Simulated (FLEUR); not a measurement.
## Fixed-spin-moment curve of VS2 with FLEUR

Aim: the energy of VS2 as a function of its total spin moment.

Method: PBE; all-electron FLAPW, Dirac cores, scalar-relativistic bands, in FLEUR MaX-R8.1.

## (1) Set-up

Symmetry: P-3m1, No. 164, trigonal system. Conventional cell: a = 3.270 Å, b = 3.270 Å, c = 5.933 Å, α = 90.00°, β = 90.00°, γ = 120.00°. Nearest to V lie 6 S at 2.36 Å. Nearest to S lie 3 V at 2.36 Å. Farther neighbours and most contacts between anions are not listed.

As a file:

```cif
data_structure
_symmetry_space_group_name_H-M 'P 1'
_symmetry_Int_Tables_number 1
_cell_length_a 3.2697
_cell_length_b 3.2697
_cell_length_c 5.9331
_cell_angle_alpha 90.000
_cell_angle_beta 90.000
_cell_angle_gamma 120.000
_cell_volume 54.93
loop_
_atom_site_label
_atom_site_type_symbol
_atom_site_fract_x
_atom_site_fract_y
_atom_site_fract_z
_atom_site_occupancy
V1 V 0.00000 0.00000 0.00000 1
S2 S 0.66667 0.33333 0.76062 1
S3 S 0.33333 0.66667 0.23938 1
```

The cell comes from a database of computed structures and need not be the stable phase.

## (2) Unconstrained state

The free run tells which range of moments is worth scanning.

inpgen writes inp.xml from crystal.txt; cutoffs, mixing, functional, smearing and local orbitals are then set in the file. The k list default-1 (kpts.xml, not shown) is a Γ-centred 8×8×4 mesh; where the ranks do not divide the number of points, some are split in two of half the weight.

inp.xml reads:

```
<?xml version="1.0" encoding="UTF-8" standalone="no"?>
<fleurInput fleurInputVersion="0.39">
   <comment>
      VS2
   </comment>
   <calculationSetup>
      <cutoffs Kmax="4.36" Gmax="13.1" GmaxXC="13.1" numbands="0"/>
      <scfLoop itmax="130" minDistance="0.00002" maxIterBroyd="15" imix="Anderson" alpha="0.05" precondParam="0.0" spinf="2.0" sdNocoIR="T"/>
      <coreElectrons ctail="T" frcor="F" kcrel="0" coretail_lmax="0"/>
      <xcFunctional name="pbe" relativisticCorrections="F"/>
      <magnetism jspins="2"/>
      <soc l_soc="F" theta="0.0" phi="0.0" spav="F"/>
      <expertModes spex="0" secvar="F"/>
      <geometryOptimization l_f="F" forcealpha="1.0" forcemix="BFGS" epsdisp="0.00001" epsforce="0.00001"/>
      <ldaU l_linMix="F" mixParam="0.05" spinf="1.0"/>
   </calculationSetup>
   <cell>
      <bzIntegration valenceElectrons="25.0" mode="hist" fermiSmearingEnergy="0.00293995">
         <kPointListSelection listName="default-1"/>
         <xi:include xmlns:xi="http://www.w3.org/2001/XInclude" href="kpts.xml"> </xi:include>
      </bzIntegration>
      <xi:include xmlns:xi="http://www.w3.org/2001/XInclude" href="sym.xml"> </xi:include>
      <bulkLattice scale="1.0">
         <bravaisMatrix>
            <row-1>    6.1787717991218489     0.0000000000377945     0.0000000000000000</row-1>
            <row-2>   -3.0893858995892707     5.3509733421994046     0.0000000000000000</row-2>
            <row-3>    0.0000000000000000     0.0000000000000000    11.2118807228957618</row-3>
         </bravaisMatrix>
      </bulkLattice>
   </cell>
   <atomSpecies>
      <species name="Vanadium (2.001" element="V" atomicNumber="23">
         <mtSphere radius="2.63" gridPoints="869" logIncrement="0.014"/>
         <atomicCutoffs lmax="10" lnonsphr="8"/>
         <electronConfig flipSpins="F">
            <coreConfig>(1s1/2) (2s1/2) (2p1/2) (2p3/2)</coreConfig>
            <valenceConfig>(3s1/2) (3p1/2) (3p3/2) (4s1/2) (3d3/2) (3d5/2)</valenceConfig>
            <stateOccupation state="(3d3/2)" spinUp="0.7005" spinDown="0.4995"/>
            <stateOccupation state="(3d5/2)" spinUp="1.8" spinDown="0.0"/>
         </electronConfig>
         <energyParameters s="4" p="4" d="3" f="4"/>
         <lo type="SCLO" l="0" n="3" eDeriv="0"/>
         <lo type="SCLO" l="1" n="3" eDeriv="0"/>
      </species>
      <species name="Sulfur (S)" element="S" atomicNumber="16">
         <mtSphere radius="1.72" gridPoints="569" logIncrement="0.02"/>
         <atomicCutoffs lmax="6" lnonsphr="4"/>
         <electronConfig flipSpins="F">
            <coreConfig>(1s1/2) (2s1/2) (2p1/2) (2p3/2)</coreConfig>
            <valenceConfig>(3s1/2) (3p1/2) (3p3/2)</valenceConfig>
            <stateOccupation state="(3p1/2)" spinUp="0.666667" spinDown="0.666667"/>
            <stateOccupation state="(3p3/2)" spinUp="1.333333" spinDown="1.333333"/>
         </electronConfig>
         <energyParameters s="3" p="3" d="3" f="4"/>
      </species>
   </atomSpecies>
   <atomGroups>
      <atomGroup species="Vanadium (2.001">
         <relPos label="                   1">.0000000000 .0000000000 .0000000000</relPos>
         <force calculate="T" relaxXYZ="TTT"/>
      </atomGroup>
      <atomGroup species="Sulfur (S)">
         <relPos label="                   2">-1.000/3.000 1.000/3.000 -.2393766700</relPos>
         <relPos label="                   3">1.000/3.000 -1.000/3.000 .2393766700</relPos>
         <force calculate="T" relaxXYZ="TTT"/>
      </atomGroup>
   </atomGroups>
   <output dos="F" band="F" slice="F">
      <bandDOS minEnergy="-.5*Htr" maxEnergy="0.5*Htr" sigma="0.015" storeEVData="T"/>
      <plotting iplot="0" polar="F">
         <plot TwoD="T" vec1="  1.0  0.0  0.0" vec2="  0.0  1.0  0.0" vec3="  0.0  0.0  1.0" zero="  0.0  0.0  0.0" file="plot"/>
      </plotting>
      <moessbauerParams electricFieldGradient="F" isomerShift="F" coreHyperfine="F" valenceHyperfine="F"/>
   </output>
</fleurInput>
```

crystal.txt reads:

```
VS2
&input film=F cartesian=F /
3.26966522751  0.00000000002  0.00000000000
-1.63483261377  2.83161314888  0.00000000000
0.00000000000  0.00000000000  5.93307177000
1.8897261246
1.0 1.0 1.0

3
23 0.00000000000  0.00000000000  0.00000000000 : 2.001
16 0.66666666667  0.33333333333  0.76062333000
16 0.33333333333  0.66666666667  0.23937667000

&kpt div1=8 div2=8 div3=4 gamma=T /
```

Launch:

```
$ OMP_NUM_THREADS=1 inpgen -f crystal.txt > inpgen.log  # inp.xml is then edited as shown
$ OMP_NUM_THREADS=1 mpirun -n 4 fleur_MPI > fleur.log
```

The program printed:

```text
Welcome to FLEUR        (www.flapw.de)
      MaX-Release 8.1          (www.max-centre.eu)

 ========== k-point set info ==========
 Selected k-point list: default-1
 k-point list type: mesh
 0 x 0 x 0
 Number of k points: 36

 ------------Calculation Setup---------------------------
 Number of MPI-tasks      :            4
 Number of PE/node        :            4
 Number of OMP-threads    :            1
 k-points in parallel     :            4
 pe's per k-point         :            1
 No of k-point loops      :            9
 Eigenvalue solver        :       lapack
 Number of basis functions:          556
 Approximate size of matrices (H+S) per k-point:         0.005 GB
 --------------------------------------------------------
 Iteration:     1   Distance:      12.43140835 me/bohr^3
 Iteration:     2   Distance:      10.29028919 me/bohr^3
 Iteration:     3   Distance:       6.23829529 me/bohr^3
 Iteration:     4   Distance:       8.83759308 me/bohr^3
 Iteration:     5   Distance:       3.24439208 me/bohr^3
 Iteration:     6   Distance:       2.87584987 me/bohr^3
 Iteration:     7   Distance:       2.65846125 me/bohr^3
 Iteration:     8   Distance:       1.14759566 me/bohr^3
 Iteration:     9   Distance:       0.99835283 me/bohr^3
 Iteration:    10   Distance:       1.25247680 me/bohr^3
 Iteration:    11   Distance:       0.53002396 me/bohr^3
 Iteration:    12   Distance:       0.43753305 me/bohr^3
 Iteration:    13   Distance:       0.12937222 me/bohr^3
 Iteration:    14   Distance:       0.24461660 me/bohr^3
 Iteration:    15   Distance:       0.02714919 me/bohr^3
 Iteration:    16   Distance:       0.02681820 me/bohr^3
 Iteration:    17   Distance:       0.02576976 me/bohr^3
 Iteration:    18   Distance:       0.00708279 me/bohr^3
 Iteration:    19   Distance:       0.00445054 me/bohr^3
 Iteration:    20   Distance:       0.00432288 me/bohr^3
 Iteration:    21   Distance:       0.00283025 me/bohr^3
 Iteration:    22   Distance:       0.00163538 me/bohr^3
 Iteration:    23   Distance:       0.00088606 me/bohr^3
 Iteration:    24   Distance:       0.00071912 me/bohr^3
 Iteration:    25   Distance:       0.00024895 me/bohr^3
 Iteration:    26   Distance:       0.00014207 me/bohr^3
 Iteration:    27   Distance:       0.00004793 me/bohr^3
 Iteration:    28   Distance:       0.00000879 me/bohr^3

 ********************************************************************
 Run finished successfully
 Stop message:
   all done
 ********************************************************************

--- out.xml (last complete iteration) ---
<iteration numberForCurrentRun="   28" overallNumber="   28">
         <energyParameters units="Htr">
            <atomicEP atomType="1" spin="1" branch="4s" branchLowest="-2.15" branchHighest="1.42" value="0.0835814348"/>
            <atomicEP atomType="1" spin="1" branch="4p" branchLowest="-1.17" branchHighest="1.88" value="0.1995059671"/>
            <atomicEP atomType="1" spin="1" branch="3d" branchLowest="-9.99" branchHighest="0.34" value="0.1946417151"/>
            <atomicEP atomType="1" spin="1" branch="4f" branchLowest="-9.99" branchHighest="2.61" value="0.4925804528"/>
            <loAtomicEP atomType="1" spin="1" branch="3s" branchLowest="-21.72" branchHighest="-2.15" value="-2.1558387861"/>
            <loAtomicEP atomType="1" spin="1" branch="3p" branchLowest="-18.06" branchHighest="-1.17" value="-1.1939569296"/>
            <atomicEP atomType="2" spin="1" branch="3s" branchLowest="-7.31" branchHighest="1.47" value="-0.4162852583"/>
            <atomicEP atomType="2" spin="1" branch="3p" branchLowest="-5.28" branchHighest="2.06" value="-0.1891844816"/>
            <atomicEP atomType="2" spin="1" branch="3d" branchLowest="-9.99" branchHighest="2.52" value="0.0159928718"/>
            <atomicEP atomType="2" spin="1" branch="4f" branchLowest="-9.99" branchHighest="5.99" value="0.1803886648"/>
            <atomicEP atomType="1" spin="2" branch="4s" branchLowest="-2.12" branchHighest="1.44" value="0.0915473546"/>
            <atomicEP atomType="1" spin="2" branch="4p" branchLowest="-1.15" branchHighest="1.90" value="0.2059914371"/>
            <atomicEP atomType="1" spin="2" branch="3d" branchLowest="-9.99" branchHighest="0.37" value="0.2125241172"/>
            <atomicEP atomType="1" spin="2" branch="4f" branchLowest="-9.99" branchHighest="2.63" value="0.4977623321"/>
            <loAtomicEP atomType="1" spin="2" branch="3s" branchLowest="-21.72" branchHighest="-2.12" value="-2.1319350408"/>
            <loAtomicEP atomType="1" spin="2" branch="3p" branchLowest="-18.06" branchHighest="-1.15" value="-1.1702716300"/>
            <atomicEP atomType="2" spin="2" branch="3s" branchLowest="-7.31" branchHighest="1.47" value="-0.4185986413"/>
            <atomicEP atomType="2" spin="2" branch="3p" branchLowest="-5.28" branchHighest="2.06" value="-0.1915142435"/>
            <atomicEP atomType="2" spin="2" branch="3d" branchLowest="-9.99" branchHighest="2.52" value="0.0136640659"/>
            <atomicEP atomType="2" spin="2" branch="4f" branchLowest="-9.99" branchHighest="5.99" value="0.1780604393"/>
         </energyParameters>
         <bandgap value="0.0062920066" units="eV"/>
         <sumValenceSingleParticleEnergies value="-10.6325137821" units="Htr"/>
         <FermiEnergy value="0.2407183415" units="Htr"/>
         <valenceDensity>
            <mtCharges spin="1">
               <mtCharge atomType="1" total="6.5724217" s="1.2060560" p="3.3011465" d="1.9913262" f="0.0558402"/>
               <mtCharge atomType="2" total="1.4390890" s="0.5525077" p="0.8691530" d="0.0164820" f="0.0008357"/>
            </mtCharges>
            <mtCharges spin="2">
               <mtCharge atomType="1" total="5.9061736" s="1.1948172" p="3.2956677" d="1.3395204" f="0.0572550"/>
               <mtCharge atomType="2" total="1.4632192" s="0.5521507" p="0.8967904" d="0.0136123" f="0.0005820"/>
            </mtCharges>
            <spinDependentCharge spin="1" total="12.8164225" interstitial="3.3658227" mtSpheres="9.4505997"/>
            <spinDependentCharge spin="2" total="12.1835775" interstitial="3.3509657" mtSpheres="8.8326119"/>
            <totalCharge value="25.0000000000"/>
         </valenceDensity>
         <coreStates atomType="     1" atomicNumber=" 23" spin="1" kinEnergy="    437.8582424138" eigValSum="   -272.6034814261" lostElectrons=" 0.000000">
            <state n="1" l="0" j="0.5" energy="-196.6806489259" weight="1.0000000000"/>
            <state n="2" l="0" j="0.5" energy="-21.7237015646" weight="1.0000000000"/>
            <state n="2" l="1" j="0.5" energy="-18.2402239710" weight="1.0000000000"/>
            <state n="2" l="1" j="1.5" energy="-17.9794534823" weight="2.0000000000"/>
         </coreStates>
         <coreStates atomType="     1" atomicNumber=" 23" spin="2" kinEnergy="    437.9490516541" eigValSum="   -272.5766917829" lostElectrons=" 0.000000">
            <state n="1" l="0" j="0.5" energy="-196.6807509714" weight="1.0000000000"/>
            <state n="2" l="0" j="0.5" energy="-21.7155628939" weight="1.0000000000"/>
            <state n="2" l="1" j="0.5" energy="-18.2340719109" weight="1.0000000000"/>
            <state n="2" l="1" j="1.5" energy="-17.9731530034" weight="2.0000000000"/>
         </coreStates>
         <coreStates atomType="     2" atomicNumber=" 16" spin="1" kinEnergy="    193.8077206564" eigValSum="   -111.1208008725" lostElectrons=" 0.000835">
            <state n="1" l="0" j="0.5" energy="-87.9420327521" weight="1.0000000000"/>
            <state n="2" l="0" j="0.5" energy="-7.3165766950" weight="1.0000000000"/>
            <state n="2" l="1" j="0.5" energy="-5.3183126707" weight="1.0000000000"/>
            <state n="2" l="1" j="1.5" energy="-5.2719393774" weight="2.0000000000"/>
         </coreStates>
         <coreStates atomType="     2" atomicNumber=" 16" spin="2" kinEnergy="    193.8087602329" eigValSum="   -111.1225681752" lostElectrons=" 0.000836">
            <state n="1" l="0" j="0.5" energy="-87.9423356472" weight="1.0000000000"/>
            <state n="2" l="0" j="0.5" energy="-7.3168513720" weight="1.0000000000"/>
            <state n="2" l="1" j="0.5" energy="-5.3187103305" weight="1.0000000000"/>
            <state n="2" l="1" j="1.5" energy="-5.2723354128" weight="2.0000000000"/>
         </coreStates>
         <allElectronCharges>
            <spinDependentCharge spin="1" total="27.8164224" interstitial="3.3674472" mtSpheres="24.4489753"/>
            <spinDependentCharge spin="2" total="27.1835775" interstitial="3.3525921" mtSpheres="23.8309854"/>
            <totalCharge value="54.9999999866"/>
         </allElectronCharges>
         <magneticMomentsInMTSpheres units="muBohr">
            <globalMagMoment atomType="1" vec="0.00000   0.00000   0.66625"/>
            <localMagMoment atomType="1" vec="0.00000   0.00000   0.66625"/>
            <globalMagMoment atomType="2" vec="0.00000   0.00000  -0.02413"/>
            <localMagMoment atomType="2" vec="0.00000   0.00000  -0.02413"/>
         </magneticMomentsInMTSpheres>
         <moessbauerParams unitsHFF="kG" unitsIS="e/bohr^3" unitsEFG="Htr/bohr^2">
         </moessbauerParams>
         <totalEnergy value="    -1747.8096798480" units="Htr">
            <sumOfEigenvalues value="    -1000.2994250866">
               <coreElectrons value="-989.6669113045"/>
               <valenceElectrons value="-10.6325137821"/>
            </sumOfEigenvalues>
            <densityCoulombPotentialIntegral value="-2636.3456311243"/>
            <densityEffectivePotentialIntegral value="-2761.5011884483"/>
            <chargeDenXCDenIntegral value="-96.6943863155"/>
            <FockExchangeEnergyValence value="0.0000000000"/>
            <FockExchangeEnergyCore value="0.0000000000"/>
            <atomTypeDependentContributions atomType="1">
               <electronNucleiInteractionDifferentMTs value="1130.3703615593"/>
               <MadelungTerm value="-4.6788285600"/>
            </atomTypeDependentContributions>
            <atomTypeDependentContributions atomType="2">
               <electronNucleiInteractionDifferentMTs value="931.4764373248"/>
               <MadelungTerm value="-27.6186138880"/>
            </atomTypeDependentContributions>
            <tkbTimesEntropy value="0.0012694877"/>
            <freeEnergy value="-1747.8109493357"/>
            <extrapolationTo0K value="-1747.8103145919"/>
         </totalEnergy>
         <densityConvergence units="me/bohr^3">
            <chargeDensity spin="1" distance="0.0000058493"/>
            <chargeDensity spin="2" distance="0.0000065333"/>
            <overallChargeDensity distance="0.0000087915"/>
            <spinDensity distance="0.0000087468"/>
         </densityConvergence>
      </iteration>
```

Elapsed: 39 s, on 4 MPI ranks of AMD EPYC 9R14 (Zen 4), shared host; peak memory 0.31 GiB; 2.6 min of CPU time.

Spin moment in the muffin-tin sphere by atom:

| atom | spin moment in the muffin-tin sphere (μB) |
| --- | --- |
| V1 | 0.666 |
| S2 | -0.024 |
| S3 | -0.024 |

Numbers from this step:

```yaml
free_energy: -47560.3588 eV
program_s_band_gap_on_this_mesh_in_a_metal_only_a_level_spacing: 0.006292 eV
magnetization: 0.6328 μB
final_state: ferromagnetic
```

After 28 cycles the largest moment stands at 0.666 μB.

## (3) No spin polarisation

Changes to inp.xml since step 2:

```diff
@@ -10,3 +10,3 @@
       <xcFunctional name="pbe" relativisticCorrections="F"/>
-      <magnetism jspins="2"/>
+      <magnetism jspins="1"/>
       <soc l_soc="F" theta="0.0" phi="0.0" spav="F"/>
@@ -31,3 +31,3 @@
    <atomSpecies>
-      <species name="Vanadium (2.001" element="V" atomicNumber="23">
+      <species name="Vanadium (V)" element="V" atomicNumber="23">
          <mtSphere radius="2.63" gridPoints="869" logIncrement="0.014"/>
@@ -37,4 +37,4 @@
             <valenceConfig>(3s1/2) (3p1/2) (3p3/2) (4s1/2) (3d3/2) (3d5/2)</valenceConfig>
-            <stateOccupation state="(3d3/2)" spinUp="0.7005" spinDown="0.4995"/>
-            <stateOccupation state="(3d5/2)" spinUp="1.8" spinDown="0.0"/>
+            <stateOccupation state="(3d3/2)" spinUp="0.600000" spinDown="0.600000"/>
+            <stateOccupation state="(3d5/2)" spinUp="0.900000" spinDown="0.900000"/>
          </electronConfig>
@@ -57,3 +57,3 @@
    <atomGroups>
-      <atomGroup species="Vanadium (2.001">
+      <atomGroup species="Vanadium (V)">
          <relPos label="                   1">.0000000000 .0000000000 .0000000000</relPos>
```

Changes to crystal.txt since step 2:

```diff
@@ -9,3 +9,3 @@
 3
-23 0.00000000000  0.00000000000  0.00000000000 : 2.001
+23 0.00000000000  0.00000000000  0.00000000000
 16 0.66666666667  0.33333333333  0.76062333000
```

The program printed:

```text
[banner, memory and clock lines left out]
Welcome to FLEUR        (www.flapw.de)
      MaX-Release 8.1          (www.max-centre.eu)

 ========== k-point set info ==========
 Selected k-point list: default-1
 k-point list type: mesh
 0 x 0 x 0
 Number of k points: 36

 [... set-up left out ...]
 Iteration:     1   Distance:      12.27809465 me/bohr^3
 Iteration:     2   Distance:      10.18531834 me/bohr^3
 Iteration:     3   Distance:       6.23070150 me/bohr^3
 Iteration:     4   Distance:      10.27692857 me/bohr^3
 Iteration:     5   Distance:       3.67830334 me/bohr^3
 Iteration:     6   Distance:       2.29941522 me/bohr^3
 Iteration:     7   Distance:       0.70505757 me/bohr^3
 Iteration:     8   Distance:       0.71311702 me/bohr^3
[... lines left out ...]
 Iteration:    15   Distance:       0.00051910 me/bohr^3
 Iteration:    16   Distance:       0.00041010 me/bohr^3
 Iteration:    17   Distance:       0.00031869 me/bohr^3
 Iteration:    18   Distance:       0.00008408 me/bohr^3
 Iteration:    19   Distance:       0.00003494 me/bohr^3
 Iteration:    20   Distance:       0.00000775 me/bohr^3

 ********************************************************************
 Run finished successfully
 Stop message:
   all done
 ********************************************************************

--- out.xml (last complete iteration) ---
<iteration numberForCurrentRun="   20" overallNumber="   20">
         [... left out ...]
         <bandgap value="0.0124603438" units="eV"/>
         <sumValenceSingleParticleEnergies value="-10.6401296612" units="Htr"/>
         <FermiEnergy value="0.2400100448" units="Htr"/>
         [... left out ...]
         <totalEnergy value="    -1747.8083173167" units="Htr">
            <sumOfEigenvalues value="    -1000.3399200806">
               <coreElectrons value="-989.6997904194"/>
               <valenceElectrons value="-10.6401296612"/>
            </sumOfEigenvalues>
         [... left out ...]
            <freeEnergy value="-1747.8105096592"/>
            <extrapolationTo0K value="-1747.8094134880"/>
         </totalEnergy>
         <densityConvergence units="me/bohr^3">
            <chargeDensity spin="1" distance="0.0000077475"/>
         </densityConvergence>
      </iteration>
```

Elapsed: 17 s, on 4 MPI ranks; peak memory 0.27 GiB; 68 s of CPU time.

This step gave:

- free energy: -47560.3469 eV
- program's band gap on this mesh (in a metal only a level spacing): 0.01246 eV
- final state: non-magnetic (no spin polarisation)

Its energy lies +12.0 meV a cell from the free run's.

(Continued in part 2 of 2.)

[Logs and program files are shortened in this print: banners, set-up blocks, solver, clock and traceback lines can be left out without a mark of their own.]

[Logs are printed without paths, hosts, clocks, repeated set-up lines and the standing remarks that a program may print on its own settings, such as how far it seeks lower states.]

[Hosts, paths, dates, database ids (printed as entryN), source tags and the programs' standing remarks are cut or masked in the printed files.]

[Where a cell is said to come from a database of computed structures, the database is the Materials Project.]
